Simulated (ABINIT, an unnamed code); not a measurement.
**A GW run on CaF2 (Fluorite) in ABINIT, with inputs changed**

Aim: change inputs of a GW run on CaF2 (Fluorite) and see what moves.

Method: PBE and many-body steps on it, plane waves, in ABINIT 10.8.3.

### 1. Starting point

It takes space group Fm-3m (No. 225, cubic). Conventional cell: a = 5.462 Å, b = 5.462 Å, c = 5.462 Å, α = 90.00°, β = 90.00°, γ = 90.00°. Nearest to Ca lie 8 F at 2.37 Å. F has 4 Ca at 2.37 Å nearest. Farther neighbours and most contacts between anions are not listed.

The cell and positions come from the Crystallography Open Database and are kept as given unless a step says otherwise.

### 2. Screening, 6×6×6 mesh, 161 bands, screening to 212.2 eV

This step: ABINIT 10.8.3; RPA screening on PBE, plane waves, norm-conserving pseudopotentials.

The RPA dielectric matrix is built and inverted for each q.

File run.abi:

```
acell 3*1.0 Angstrom
rprim 
  -0.000000000000 2.731000000000 2.731000000000
  2.731000000000 0.000000000000 2.731000000000
  2.731000000000 2.731000000000 -0.000000000000
ntypat 2
znucl 20 9
natom 3
typat 1 2 2
xred 
  0.000000000000 0.000000000000 0.000000000000
  0.250000000000 0.250000000000 0.250000000000
  0.750000000000 0.750000000000 0.750000000000
pp_dirpath "pseudos"
pseudos "Ca.upf, F.upf"
ecut 36
ngkpt 6 6 6
nshiftk 1
shiftk 0 0 0
kptopt 1
chksymbreak 0
istwfk *1
occopt 1
irdwfk 1
optdriver 3
nband 161
ecuteps 7.8
inclvkb 2
awtr 1
symchi 1
indata_prefix "in"
outdata_prefix "out"
tmpdata_prefix "tmp"
```

Started as:

```
> OMP_NUM_THREADS=1 mpirun -n 4 abinit run.abi > log
```

Log:

```text
.Version 10.8.3 of ABINIT. v10.8.2 released Aug 2026.

 Symmetries : space group Fm -3 m (#225); Bravais cF (face-center cubic)
[... echo of the input left out ...]
== DATASET  1 ==================================================================
-   mpi_nproc: 4, omp_nthreads: 1 (-1 if OMP is not activated)

--- !DatasetInfo
iteration_state: {dtset: 1, }
dimensions: {natom: 3, nkpt: 16, mband: 161, nsppol: 1, nspinor: 1, nspden: 1, mpw: 2874, }
cutoff_energies: {ecut:  36.0, pawecutdg:  -1.0, }
electrons: {nelect:   2.40000000E+01, charge:   0.00000000E+00, occopt:   1.00000000E+00, tsmear:   1.00000000E-02, }

 SCREENING: Calculation of the susceptibility and dielectric matrices

 Based on a program developped by R.W. Godby, V. Olevano, G. Onida, and L. Reining.
 Incorporated in ABINIT by V. Olevano, G.-M. Rignanese, and M. Torrent.
.Using double precision arithmetic ; gwpc =  8

[... cell and pseudopotentials left out ...]
--------------------------------------------------------------------------------

 ==== K-mesh for the wavefunctions ====
 Number of points in the irreducible wedge :    16
[... list of points left out ...]
 Together with 48 symmetry operations and time-reversal symmetry
 yields   216 points in the full Brillouin Zone.

 ==== Q-mesh for the screening function ====
 Number of points in the irreducible wedge :    16
[... list of points left out ...]
 Together with 48 symmetry operations and time-reversal symmetry
 yields   216 points in the full Brillouin Zone.

 setmesh: FFT mesh size selected  =    30x   30x   30
          total number of points  =        27000

 vcoul_init : cutoff-mode = AUXILIARY_FUNCTION
 q-points for optical limit:   1
     1)      0.000010    0.000020    0.000030

- screening: taking advantage of time-reversal symmetry
- Maximum band index for partially occupied states nbvw = 12
- Remaining bands to be divided among processors   nbcw = 149
- Number of bands treated by each node ~37

 Number of electrons calculated from density =   24.0000; Expected =   24.0000
 average of density, n =  0.087301
 r_s =    1.3984
 omega_plasma =   28.5013 [eV]

 calculating chi0 at frequencies [eV] :
  1    0.000000E+00    0.000000E+00
  2    0.000000E+00    2.850135E+01

--------------------------------------------------------------------------------
  q-point number  1        q = ( 0.000000, 0.000000, 0.000000) [r.l.u.]
--------------------------------------------------------------------------------
[... chi0 elements left out ...]
 For q-point:  0.000010 0.000020 0.000030
  dielectric constant =   2.1787
  dielectric constant without local fields =   2.3653

  Average fulfillment of the sum rule on Im[epsilon] for q-point    1 :     73.10  [%]
[... wings left out ...]
  q-point number  2        q = ( 0.166667, 0.000000, 0.000000) [r.l.u.]
--------------------------------------------------------------------------------
[... chi0 elements left out ...]
  Average fulfillment of the sum rule on Im[epsilon] for q-point    2 :     82.83  [%]

 [... 14 further q-points ...]
```

It took 5.5 min on 4 MPI ranks of Intel Xeon 6975P-C (Granite Rapids), shared host; peak memory 2 GiB.

Numbers from this step:

- ε∞ with local fields, on this mesh, along the program's q direction: 2.179
- the same without local fields: 2.365
- plasma frequency: 28.50 eV
- plane waves in the screening matrix: 283

Local fields lower ε∞ by 8 %.

### 3. Base

The self-energy is evaluated for the states that the input lists, and the levels follow from it, in one-shot runs by the linearised quasiparticle equation.

This step: G0W0 on PBE, plane waves, norm-conserving pseudopotentials.

Changes to run.abi since step 2:

```diff
@@ -24,8 +24,17 @@
 irdwfk 1
-optdriver 3
+optdriver 4
 nband 161
+gwcalctyp 0
+ecutsigx 36
+symsigma 1
+nkptgw 2
+kptgw 
+  0.5000000000 0.5000000000 0.0000000000
+  0.0000000000 0.0000000000 0.0000000000
+bdgw 
+  10 14
+  10 15
 ecuteps 7.8
-inclvkb 2
-awtr 1
-symchi 1
+irdscr 1
+ppmodel 1
 indata_prefix "in"
```

Log:

```text
.Version 10.8.3 of ABINIT. v10.8.2 released Aug 2026.

 Symmetries : space group Fm -3 m (#225); Bravais cF (face-center cubic)
[... echo of the input left out ...]
== DATASET  1 ==================================================================
-   mpi_nproc: 4, omp_nthreads: 1 (-1 if OMP is not activated)

--- !DatasetInfo
iteration_state: {dtset: 1, }
dimensions: {natom: 3, nkpt: 16, mband: 161, nsppol: 1, nspinor: 1, nspden: 1, mpw: 2874, }
cutoff_energies: {ecut:  36.0, pawecutdg:  -1.0, }
electrons: {nelect:   2.40000000E+01, charge:   0.00000000E+00, occopt:   1.00000000E+00, tsmear:   1.00000000E-02, }

 SIGMA: Calculation of the GW corrections

 Based on a program developped by R.W. Godby, V. Olevano, G. Onida, and L. Reining.
 Incorporated in ABINIT by V. Olevano, G.-M. Rignanese, and M. Torrent.
.Using double precision arithmetic ; gwpc =  8

[... cell and pseudopotentials left out ...]
--------------------------------------------------------------------------------

 ==== K-mesh for the wavefunctions ====
 Number of points in the irreducible wedge :    16
[... list of points left out ...]
 Together with 48 symmetry operations and time-reversal symmetry
 yields   216 points in the full Brillouin Zone.

 ==== Q-mesh for screening function ====
 Number of points in the irreducible wedge :    16
[... list of points left out ...]
 Together with 48 symmetry operations and time-reversal symmetry
 yields   216 points in the full Brillouin Zone.

 vcoul_init : cutoff-mode = AUXILIARY_FUNCTION
 q-points for optical limit:   1
     1)      0.000010    0.000020    0.000030
 setmesh: FFT mesh size selected  =    40x   40x   40
          total number of points  =        64000

 Number of electrons calculated from density =   24.0000; Expected =   24.0000
 average of density, n =  0.087301
 r_s =    1.3984
 omega_plasma =   28.5013 [eV]

 === KS Band Gaps ===
  >>>> For spin  1
   Minimum direct gap =   7.5850 [eV], located at k-point      :   0.0000  0.0000  0.0000
   Fundamental gap    =   7.3322 [eV], Top of valence bands at :   0.5000  0.5000  0.0000
                                       Bottom of conduction at :   0.0000  0.0000  0.0000
 SIGMA fundamental parameters:
 PLASMON POLE MODEL  1
 number of plane-waves for SigmaX                 2741
 number of plane-waves for SigmaC and W            283
 number of plane-waves for wavefunctions          2741
 number of bands                                   161
 number of independent spin polarizations            1
 number of spinorial components                      1
 number of k-points in IBZ                          16
 number of q-points in IBZ                          16
 number of symmetry operations                      48
 number of k-points in BZ                          216
 number of q-points in BZ                          216
 number of frequencies for dSigma/dE                 9
 frequency step for dSigma/dE [eV]                0.25
 number of omega for Sigma on real axis              0
 max omega for Sigma on real axis  [eV]           0.00
 zcut for avoiding poles [eV]                     0.10

 EPSILON^-1 parameters (SCR file):
 dimension of the eps^-1 matrix on file            283
 dimension of the eps^-1 matrix used               283
 number of plane-waves for wavefunctions          2741
 number of bands                                   161
 number of q-points in IBZ                          16
 number of frequencies                               2
 number of real frequencies                          1
 number of imag frequencies                          1

 matrix elements of self-energy operator (all in [eV])

 Perturbative Calculation

--- !SelfEnergy_ee
iteration_state: {dtset: 1, }
kpoint     : [   0.500,    0.500,    0.000, ]
spin       : 1
KS_gap     :    8.145
QP_gap     :   12.500
Delta_QP_KS:    4.355
data: !SigmaeeData |
     Band     E0 <VxcDFT>   SigX SigC(E0)      Z dSigC/dE  Sig(E)    E-E0       E
       10   0.851 -22.573 -30.137   4.902   0.814  -0.229 -24.739  -2.166  -1.315
       11   0.851 -22.573 -30.137   4.902   0.814  -0.229 -24.739  -2.166  -1.315
       12   1.210 -23.182 -30.767   4.986   0.813  -0.230 -25.296  -2.113  -0.904
       13   9.354 -13.312  -7.386  -3.368   0.876  -0.141 -11.070   2.242  11.596
       14  10.751 -15.901  -8.408  -3.998   0.872  -0.147 -12.853   3.048  13.799

--- !SelfEnergy_ee
iteration_state: {dtset: 1, }
kpoint     : [   0.000,    0.000,    0.000, ]
spin       : 1
KS_gap     :    7.585
QP_gap     :   10.662
Delta_QP_KS:    3.077
data: !SigmaeeData |
     Band     E0 <VxcDFT>   SigX SigC(E0)      Z dSigC/dE  Sig(E)    E-E0       E
       10   0.957 -22.744 -30.353   4.929   0.814  -0.229 -24.925  -2.181  -1.224
       11   0.957 -22.744 -30.353   4.929   0.814  -0.229 -24.925  -2.181  -1.224
       12   0.957 -22.744 -30.353   4.929   0.814  -0.229 -24.925  -2.181  -1.224
       13   8.542  -9.286  -5.120  -3.159   0.890  -0.124  -8.390   0.896   9.437
       14  10.399 -14.763  -7.265  -4.049   0.874  -0.144 -11.748   3.015  13.415
       15  10.399 -14.763  -7.265  -4.049   0.874  -0.144 -11.748   3.015  13.415

== END DATASET(S) ==============================================================
================================================================================

 -outvars: echo values of variables after computation  --------
           etotal      0.0000000000E+00
            nband         161
             nkpt          16
          spgroup         225
 [... the other variables as echoed above ...]

 Calculation completed.
```

The job ended after 34 s (4 MPI ranks; peak memory 2 GiB; 2.2 min of CPU time).

Numbers from this step:

```
G0W0 gap on the points computed              : 10.34 eV
starting gap on the mesh                     : 7.332 eV
k of the valence top                         : 0.5, 0.5, 0
k of the conduction bottom                   : 0, 0, 0
Z at the valence top                         : 0.813
Z at the conduction bottom                   : 0.89
least direct G0W0 gap on the computed points : 10.66 eV
```

The gap on the mesh goes from 7.33 eV to 10.34 eV, a correction of +3.01 eV.

### 4. Exchange cutoff

Changes to run.abi since step 3:

```diff
@@ -27,3 +27,3 @@
 gwcalctyp 0
-ecutsigx 36
+ecutsigx 72
 symsigma 1
```

Log:

```text
.Version 10.8.3 of ABINIT. v10.8.2 released Aug 2026.

 Symmetries : space group Fm -3 m (#225); Bravais cF (face-center cubic)
[... echo of the input left out ...]
== DATASET  1 ==================================================================
-   mpi_nproc: 4, omp_nthreads: 1 (-1 if OMP is not activated)

--- !DatasetInfo
iteration_state: {dtset: 1, }
dimensions: {natom: 3, nkpt: 16, mband: 161, nsppol: 1, nspinor: 1, nspden: 1, mpw: 2874, }
cutoff_energies: {ecut:  36.0, pawecutdg:  -1.0, }
electrons: {nelect:   2.40000000E+01, charge:   0.00000000E+00, occopt:   1.00000000E+00, tsmear:   1.00000000E-02, }

 SIGMA: Calculation of the GW corrections

 Based on a program developped by R.W. Godby, V. Olevano, G. Onida, and L. Reining.
 Incorporated in ABINIT by V. Olevano, G.-M. Rignanese, and M. Torrent.
.Using double precision arithmetic ; gwpc =  8

[... cell and pseudopotentials left out ...]
--------------------------------------------------------------------------------

 ==== K-mesh for the wavefunctions ====
 Number of points in the irreducible wedge :    16
[... list of points left out ...]
 Together with 48 symmetry operations and time-reversal symmetry
 yields   216 points in the full Brillouin Zone.

 ==== Q-mesh for screening function ====
 Number of points in the irreducible wedge :    16
[... list of points left out ...]
 Together with 48 symmetry operations and time-reversal symmetry
 yields   216 points in the full Brillouin Zone.

 vcoul_init : cutoff-mode = AUXILIARY_FUNCTION
 q-points for optical limit:   1
     1)      0.000010    0.000020    0.000030
 setmesh: FFT mesh size selected  =    48x   48x   48
          total number of points  =       110592

 Number of electrons calculated from density =   24.0000; Expected =   24.0000
[...]
number of omega for Sigma on real axis              0
 max omega for Sigma on real axis  [eV]           0.00
 zcut for avoiding poles [eV]                     0.10

 EPSILON^-1 parameters (SCR file):
 dimension of the eps^-1 matrix on file            283
 dimension of the eps^-1 matrix used               283
 number of plane-waves for wavefunctions          2741
 number of bands                                   161
 number of q-points in IBZ                          16
 number of frequencies                               2
 number of real frequencies                          1
 number of imag frequencies                          1

 matrix elements of self-energy operator (all in [eV])

 Perturbative Calculation

--- !SelfEnergy_ee
iteration_state: {dtset: 1, }
kpoint     : [   0.500,    0.500,    0.000, ]
spin       : 1
KS_gap     :    8.145
QP_gap     :   12.507
Delta_QP_KS:    4.362
data: !SigmaeeData |
     Band     E0 <VxcDFT>   SigX SigC(E0)      Z dSigC/dE  Sig(E)    E-E0       E
       10   0.851 -22.573 -30.148   4.902   0.814  -0.229 -24.747  -2.175  -1.324
       11   0.851 -22.573 -30.148   4.902   0.814  -0.229 -24.747  -2.175  -1.324
       12   1.210 -23.182 -30.778   4.986   0.813  -0.230 -25.305  -2.122  -0.913
[...]
--- !SelfEnergy_ee
iteration_state: {dtset: 1, }
kpoint     : [   0.000,    0.000,    0.000, ]
spin       : 1
KS_gap     :    7.585
QP_gap     :   10.670
Delta_QP_KS:    3.085
data: !SigmaeeData |
     Band     E0 <VxcDFT>   SigX SigC(E0)      Z dSigC/dE  Sig(E)    E-E0       E
[...]
14  10.399 -14.763  -7.265  -4.049   0.874  -0.144 -11.748   3.015  13.414
       15  10.399 -14.763  -7.265  -4.049   0.874  -0.144 -11.748   3.015  13.414

== END DATASET(S) ==============================================================
================================================================================

 -outvars: echo values of variables after computation  --------
           etotal      0.0000000000E+00
            nband         161
             nkpt          16
          spgroup         225
 [... the other variables as echoed above ...]

 Calculation completed.
```

Elapsed: 34 s, on 4 MPI ranks; peak memory 2.1 GiB.

Numbers from this step:

* G0W0 gap on the points computed: 10.35 eV
* starting gap on the mesh: 7.332 eV
* k of the valence top: 0.5, 0.5, 0
* k of the conduction bottom: 0, 0, 0
* Z at the valence top: 0.813
* Z at the conduction bottom: 0.89
* least direct G0W0 gap on the computed points: 10.67 eV

### 5. Unknown plasmon-pole model

Changes to run.abi since step 4:

```diff
@@ -27,3 +27,3 @@
 gwcalctyp 0
-ecutsigx 72
+ecutsigx 36
 symsigma 1
@@ -38,3 +38,3 @@
 irdscr 1
-ppmodel 1
+ppmodel 7
 indata_prefix "in"
```

Log:

```text
.Version 10.8.3 of ABINIT. v10.8.2 released Aug 2026.

 Symmetries : space group Fm -3 m (#225); Bravais cF (face-center cubic)
================================================================================
 Values of the parameters that define the memory need of the present run
     intxc =       0    ionmov =       0      iscf =       7    lmnmax =       6
     lnmax =       6     mgfft =      40  mpssoang =       3    mqgrid =    3001
     natom =       3  nloc_mem =       1    nspden =       1   nspinor =       1
    nsppol =       1      nsym =      48    n1xccc =    2501    ntypat =       2
    occopt =       1   xclevel =       2
-    mband =         161        mffmem =           1         mkmem =           4
       mpw =        2874          nfft =       64000          nkpt =          16
================================================================================
  Rough estimation (10% accuracy) of disk space for files :
================================================================================

--------------------------------------------------------------------------------
------------- Echo of variables that govern the present computation ------------
--------------------------------------------------------------------------------
 -outvars: echo values of preprocessed input variables --------
            acell      1.8897261259E+00  1.8897261259E+00  1.8897261259E+00 Bohr

             bdgw          10      14      10      15
      chksymbreak           0
             ecut      3.60000000E+01 Hartree
          ecuteps      7.80000000E+00 Hartree
         ecutsigx      3.60000000E+01 Hartree
          ecutwfn      3.60000000E+01 Hartree
-          fftalg         312
           irdscr           1
           irdwfk           1

[...]
pspatm : epsatm=   12.33471919
         --- l  ekb(1:nproj) -->
[...]
pspatm: atomic psp has been read  and splines computed

- F Generated using ONCVPSP code by D. R. Hamann
-  9.00000   7.00000  171031                  znucl, zion, pspdat
12 -101130 2 -1 832                           pspcod,pspxc,lmax,lloc,mmax
     nproj     2     2     1
  pspatm : epsatm=    4.87625608
         --- l  ekb(1:nproj) -->
             0    6.519403    1.070094
             1   -3.955629   -1.291931
             2   -2.441503
 pspatm: atomic psp has been read  and splines computed

   5.30093553E+02                                ecore*ucvol(ha*bohr**3)
--------------------------------------------------------------------------------

 ==== K-mesh for the wavefunctions ====
 Number of points in the irreducible wedge :    16
 Reduced coordinates and weights :

     1)     0.00000000E+00  0.00000000E+00  0.00000000E+00       0.00463
     2)     1.66666667E-01  0.00000000E+00  0.00000000E+00       0.03704
     3)     3.33333333E-01  0.00000000E+00  0.00000000E+00       0.03704
[...]
Together with 48 symmetry operations and time-reversal symmetry
 yields   216 points in the full Brillouin Zone.

 ==== Q-mesh for screening function ====
 Number of points in the irreducible wedge :    16
 Reduced coordinates and weights :

[...]
15)    -3.33333333E-01  3.33333333E-01  1.66666667E-01       0.11111
    16)    -3.33333333E-01  5.00000000E-01  1.66666667E-01       0.05556

 Together with 48 symmetry operations and time-reversal symmetry
 yields   216 points in the full Brillouin Zone.

 vcoul_init : cutoff-mode = AUXILIARY_FUNCTION
 q-points for optical limit:   1
     1)      0.000010    0.000020    0.000030
 setmesh: FFT mesh size selected  =    40x   40x   40
          total number of points  =        64000

 Number of electrons calculated from density =   24.0000; Expected =   24.0000
 average of density, n =  0.087301
 r_s =    1.3984
 omega_plasma =   28.5013 [eV]

--- !BUG
message: |
    Wrong ppm%model: 7

--- !BUG
message: |
    Wrong ppm%model: 7

--- from the log ---
Wrong ppm%model: 7
```

Run time: 2.5 s. Hardware: 4 MPI ranks; peak memory 0.22 GiB.

The run stopped with an error after 2.5 s.

The program's words: Wrong ppm%model: 7

The fault put into this input: unknown plasmon-pole model.

### 6. Side by side

Times are wall times on 4 MPI ranks of Intel Xeon 6975P-C (Granite Rapids), shared host, good to a factor of about two. A run's time includes the screening step that it read.

```csv
run,mesh,bands,screening cutoff (eV),DFT gap (eV),gap on the mesh (eV),direct (eV),ε∞ used,time
base,6×6×6,161,212.2,7.332,10.341,10.661,2.18,6 min
exchange cutoff,6×6×6,161,212.2,7.332,10.350,10.670,2.18,6.1 min
```

### 7. Summary of results

- base: 10.341 eV
- exchange cutoff: 10.350 eV
- known limits: not at the basis limit

**Reading.** Exchange cutoff: +0.009 eV against base (keys changed: ecutsigx). Bands and cutoff are finite, so the gap is not at the basis limit. The miss can reach some tenths of an eV and take either sign; the mesh is an error of its own. In the G0W0 runs levels were corrected at 2 k points alone, so a gap called «on the mesh» is the least over those, and an edge elsewhere would be missed.

[Paths, hosts, dates, memory and timing lines, banners, echoed tables and standing remarks are left out of the program output.]

[Logs are printed without paths, hosts, clocks, repeated set-up lines and the standing remarks that a program may print on its own settings, such as how far it seeks lower states.]

[Runs of the session that timed out or met a known fault of the program may be left out.]

[Hosts, paths, dates, database ids (printed as entryN), source tags and the programs' standing remarks are cut or masked in the printed files.]

[G0W0 gaps are taken among the corrected bands and points alone; a level outside them can change the order at an edge.]

[Where the unnamed code stands beside ABINIT at settings called matched, ABINIT's density can come from a denser mesh and the files from another edition; pairs whose starting gaps differed by over 0.03 eV were left out, so agreement reads better than it is.]
